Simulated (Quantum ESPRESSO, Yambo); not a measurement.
A series of runs on SrTiO3 (Tausonite).

```xyz
5
Lattice="3.9053 0.0000 0.0000 0.0000 3.9053 0.0000 0.0000 0.0000 3.9053" Properties=species:S:1:pos:R:3 pbc="T T T"
Sr    1.9526    1.9526    1.9526
Ti    0.0000    0.0000    0.0000
O     1.9526    0.0000    0.0000
O     0.0000    1.9526    0.0000
O     0.0000    0.0000    1.9526
```

The cell and positions come from the Crystallography Open Database and are kept as given unless a step says otherwise.

G0W0 on PBE (4×4×4 mesh, Godby-Needs plasmon pole) with the screening cutoff raised and the other setting held. Program: Yambo 5.3.0.

```csv
run,1000 × cutoff^(−3/2) (eV^(−3/2)),G0W0 gap (eV)
"116 bands, screening to 272.1 eV",0.2228,3.473
"116 bands, screening to 108.8 eV",0.8812,3.484
"116 bands, screening to 68 eV",1.783,3.451
```

Q: Fit the values against 1000 × cutoff^(−3/2) by a straight line and predict the withheld run, 116 bands, screening to 217.7 eV (1000 × cutoff^(−3/2) = 0.3113). How good is the prediction?

Least squares: the means are x = 0.9624 and y = 3.469 eV; Σ(x − x̄)(y − ȳ) = -0.01867 and Σ(x − x̄)² = 1.228, so the slope is -0.01521.

G0W0: 3.484 −0.01521 x eV, with an r.m.s. residual of 0.010 eV. It predicts 3.479 eV; the run gave 3.488 eV, a miss of +0.009 eV, 25 % of the range of the series. The form holds roughly.

With all rows in place the slope between neighbours lies between -0.03664 and +0.1674, so the series is no line and its intercept is not to be trusted.

Bands and cutoff are coupled, so one setting never gives the basis limit.

Limits: not at the basis limit; no spin-orbit coupling; coarse k mesh.

Wall times in the study that this comes from, which may hold more runs than are used here (PBE, SrTiO3, 5 atoms, cutoff 76 Ry), all on 8 MPI ranks of Arm Neoverse V2, shared host:

| program | run | k-mesh | bands | wall time |
| --- | --- | --- | --- | --- |
| Quantum ESPRESSO's pw.x | SCF | 6×6×6 | – | 9.9 s |
| Quantum ESPRESSO's pw.x | states at fixed density | 4×4×4 | 402 | 63 s |

Each time is that of one step. Some steps read the files of earlier runs, which need not all be listed here.

[Paths, hosts, dates, memory and timing lines, banners, echoed tables and standing remarks are left out of the program output.]

[Logs are printed without paths, hosts, clocks, repeated set-up lines and the standing remarks that a program may print on its own settings, such as how far it seeks lower states.]

[Runs of the session that timed out or met a known fault of the program may be left out.]

[Hosts, paths, dates, database ids (printed as entryN), source tags and the programs' standing remarks are cut or masked in the printed files.]

[This study's Quantum ESPRESSO runs used version 7.5.]
